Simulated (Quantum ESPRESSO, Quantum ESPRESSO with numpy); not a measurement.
# CaF2 (Fluorite): Seebeck coefficient, 900 K against p-type doping, fitted and tested on a withheld row

System: CaF2 (Fluorite), 1 Ca and 2 F in the cell, space group Fm-3m. Cell as run: a = 3.862, b = 3.862, c = 3.862 Å, angles 60.0, 60.0, 60.0°, 3 atoms. From the study “Band extrema and thermoelectric coefficients of CaF2 (Fluorite)”.

Method: DFT LDA, scalar-relativistic, plane waves, PseudoDojo norm-conserving pseudopotentials (Quantum ESPRESSO 7.5). Settings shared by all rows: cutoff 84 Ry. Semilocal functionals usually give gaps that are too small, and light masses that are too light along with them.

Mean of the diagonal.

Results; the value marked ? is withheld:

```tsv
p-type doping (cm⁻³)	Seebeck coefficient, 900 K (μV/K)
1.000e17	1120.1
1.000e18	921.7
3.000e18	827.0
1.000e19	?
3.000e19	628.7
1.000e20	525.2
3.000e20	431.4
1.000e21	330.4
```

**Question.** What Seebeck coefficient, 900 K should the row at p-type doping = 1.000e19 cm⁻³ hold? Fit a suitable law to the other rows.

**Law.** For a non-degenerate semiconductor the Seebeck coefficient moves by (k/e) ln 10 = 198 μV/K for each decade of carriers, a straight line in log10 n. Only rows with |S| over 200 μV/K (a picked bound, near the onset of degeneracy) and past any maximum of |S| are used. In symbols, S = c0 + c1 log10 n, with Seebeck coefficient, 900 K in μV/K.

**Fit.** Least squares on 7 rows: the means are 19.2044 for log10 n and 683.5 for the value; the sums about the means are Sxx = 12.39 and Sxy = -2449.44. So c1 = Sxy/Sxx = -197.694 and c0 = 683.5 − c1 × 19.2044 = 4480.11.

```tsv
p-type doping (cm⁻³)	log10 n	computed	fit	computed − fit
1.000e17	17	1120.1	1119.31	0.79
1.000e18	18	921.7	921.62	0.08
3.000e18	18.477	827.0	827.32	-0.32
3.000e19	19.477	628.7	629.62	-0.92
1.000e20	20	525.2	526.23	-1.03
3.000e20	20.477	431.4	431.93	-0.53
1.000e21	21	330.4	328.54	1.86
```

The slope is -198 μV/K a decade, 100 % of the non-degenerate 198.

**Prediction.** At p-type doping = 1.000e19 cm⁻³, log10 n = 19, so the law predicts 723.92 μV/K. The computed value is 723.3 μV/K, 0.62 below the prediction (0.1 % of it). The row lies between fitted rows, so this is an interpolation. The miss is smaller than the rms residual of the fit, 0.96.

Wall times in the study that this comes from, which may hold more runs than are used here (Quantum ESPRESSO's pw.x, LDA, CaF2, 3 atoms, cutoff 84 Ry), all on 8 MPI ranks of Intel Xeon 6975P-C (Granite Rapids), shared host:

| run | k-mesh | dense mesh | wall time |
| --- | --- | --- | --- |
| SCF | 6×6×6 | – | 2.3 s |
| SCF | 8×8×8 | – | 4.3 s |
| states at fixed density | 18×18×18 | 18×18×18 | 11 s |
| bands at fixed density | – | – | 9.7 s |

Each time is that of one step. Some steps read the files of earlier runs, which need not all be listed here.

[Launcher and loader lines and one remark on files are left out of these logs.]

[Logs are printed without paths, hosts, clocks, repeated set-up lines and the standing remarks that a program may print on its own settings, such as how far it seeks lower states.]

[Hosts, paths, dates, database ids (printed as entryN), source tags and the programs' standing remarks are cut or masked in the printed files.]
